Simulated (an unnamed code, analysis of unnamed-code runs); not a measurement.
Computed results, one entry a study.

## ΔSCF for NV in C (Fd-3m)

The cell holds 127 atoms: 126 C and 1 N. Its edges and angles: a = 10.102 Å, b = 10.102 Å, c = 10.102 Å, α = 60.0°, β = 60.0°, γ = 60.0°. It derives from C (space group Fd-3m). Nearest the centre at fractional (0.500, 0.500, 0.500): N54 at 1.65 Å, C78 at 1.70 Å, C84 at 1.71 Å, C85 at 1.71 Å, C53 at 2.51 Å, C55 at 2.51 Å, C61 at 2.51 Å, C108 at 2.51 Å. The cell carries charge −1.

| Property | Result |
| --- | --- |
| method | plane-wave PAW DFT, PBE; Delta-SCF with one electron moved between two levels, relaxation of all atoms (and 4 further levels or steps) |
| program | unnamed code and analysis of the unnamed code runs 0.2.0 |
| settings of one run | cutoff 420 eV, 1×1×1 k-mesh, smearing width 0.01 eV, host energy dense -250.808 eV/atom, host miss at planned k 0.0661193 eV/atom, planned k 1x1x1 Gamma-centred, transition between two localised levels, KS gap 1.8753 eV, participation (10.6141, 5.90561), cell from the host's, relaxed in a run of its own |
| cost | 19 runs, 7 min in all on 4 threads of Arm Neoverse V1, shared host (the runs of this entry) |
| notes | The cell carries charge −1 in a uniform background. The run is spin-polarised, with a total moment of 2.00 μB a cell (absolute 2.22). One k-point samples the zone, so gaps and level spacings can miss the band edges. The program’s warnings: band table not solved further, moment headroom below auto and near symmetry operation missed by atoms. The transition’s oscillator strength, for one electron and summed over the 2 partners of the upper level, is 0.12. Dipoles at one k-point of a small cell are rough, and the lifetime can be off by several times. Against the measured 1.945 eV (arxiv:1807.08889), the computed zero-phonon line (PBE) is 1.801 eV: 0.144 eV too low (7 %). What this leaves open: sampling at the zone centre alone can move energies of charged and open-shell states by tenths of an eV or more in cells of this size; PBE makes the gap too small and tends to spread out bound carriers. |
| zero-phonon energy (PBE) | 1.80 eV |
| vertical absorption | 1.95 eV |
| vertical emission | 1.67 eV |
| Stokes shift | 0.28 eV |
| ΔQ | 0.45 amu½ Å |
| Huang–Rhys factor on the line (ground state) | 1.8 |
| phonon energy of the effective mode | 73 meV |
| radiative lifetime | 50 ns |
| zero-phonon line (PBE), computed and measured | 1.801 and 1.945 eV |

NV at charge −1 has its zero-phonon energy at 1.80 eV under PBE, absorbs at 1.95 eV and emits at 1.67 eV. From the lower to the upper state's minimum the largest moves are about 0.05 Å, by 3 C and 1 N atoms, 1.7 Å from the defect's centre.

[Hosts, paths, dates, database ids (printed as entryN), source tags and the programs' standing remarks are cut or masked in the printed files.]
